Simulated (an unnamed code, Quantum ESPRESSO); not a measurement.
# Sr (Strontium): heat capacity C_V against temperature, fitted and tested on a withheld row

System: Sr (Strontium), 1 Sr in the cell, space group Fm-3m. Cell as run: a = 4.089, b = 4.089, c = 4.089 Å, angles 60.0, 60.0, 60.0°, 1 atoms.

Method: DFT LDA, scalar-relativistic, plane waves, PseudoDojo norm-conserving pseudopotentials (Quantum ESPRESSO 7.5). Settings shared by all rows: cutoff 68 Ry, 8×8×8 k-mesh, Gaussian occupations, smearing width 0.002 Ry, 4×4×4 q-mesh, acoustic sum rule “crystal”, DOS mesh 13×13×13. These are harmonic frequencies at zero temperature: anharmonic shifts and linewidths and thermal expansion are left out. The cutoff lies under the value recommended for these files.

Harmonic thermodynamic functions per atom, summed over the density of states scaled to three modes an atom; melting is ignored.

Results; the value marked ? is withheld:

```tsv
temperature (K)	heat capacity C_V (J/mol-atom/K)
0	0.00
50	17.09
100	22.54
200	24.31
300	?
400	24.78
500	24.84
600	24.87
700	24.89
800	24.90
900	24.91
1000	24.92
```

Choose a law, fit it, and give the withheld heat capacity C_V (temperature = 300 K).

**Law.** At high temperature the harmonic heat capacity approaches 3R as C_V = 3R (1 − Θ²/20T² + b/T⁴), a parabola in 1/T², with Θ the second-moment Debye temperature. Only rows above 0.85 × 3R are used. In symbols, C_V = c0 + c1 w + c2 w², w = 10⁴/T², with heat capacity C_V in J/mol-atom/K.

**Fit.** Least squares on 9 rows gives c0 = 24.9421, c1 = -2.5736 and c2 = 0.1715.

```tsv
temperature (K)	w	computed	fit	computed − fit
100	1	22.54	22.540	0.000
200	0.25	24.31	24.309	0.001
400	0.0625	24.78	24.782	-0.002
500	0.04	24.84	24.839	0.001
600	0.027778	24.87	24.871	-0.001
700	0.020408	24.89	24.890	0.000
800	0.015625	24.90	24.902	-0.002
900	0.012346	24.91	24.910	0.000
1000	0.01	24.92	24.916	0.004
```

The intercept, 24.94, stands against 3R = 24.94 J/(mol K). From the linear term, Θ = √(−20 × 10⁴ c1 / c0) = 144 K.

**Prediction.** At temperature = 300 K, w = 0.11111, so the law predicts 24.658 J/mol-atom/K. The computed value is 24.66 J/mol-atom/K, within one unit of its last digit of the prediction. The row lies between fitted rows, so this is an interpolation. The miss is of the size of the rounding of the printed values.

Measured cost of this study's runs, whether or not they are used above (LDA, Sr, 1 atom, k-mesh 8×8×8, cutoff 68 Ry), on shared hosts:

| program | run | q-mesh | hardware | wall time |
| --- | --- | --- | --- | --- |
| Quantum ESPRESSO's pw.x | SCF | – | 4 MPI ranks of Arm Neoverse V1 | 5.2 s |
| Quantum ESPRESSO's ph.x | phonons by linear response | 4×4×4 | 4 MPI ranks of Arm Neoverse V1 | 16 min |
| Quantum ESPRESSO's matdyn.x | phonon density of states | 4×4×4 | 1 thread of Arm Neoverse V1 | 0.99 s |

Each time is that of one step. Some steps read the files of earlier runs, which need not all be listed here.

[Host names and launcher messages were left out of these logs when they were recorded.]

[Logs are printed without paths, hosts, clocks, repeated set-up lines and the standing remarks that a program may print on its own settings, such as how far it seeks lower states.]

[Hosts, paths, dates, database ids (printed as entryN), source tags and the programs' standing remarks are cut or masked in the printed files.]
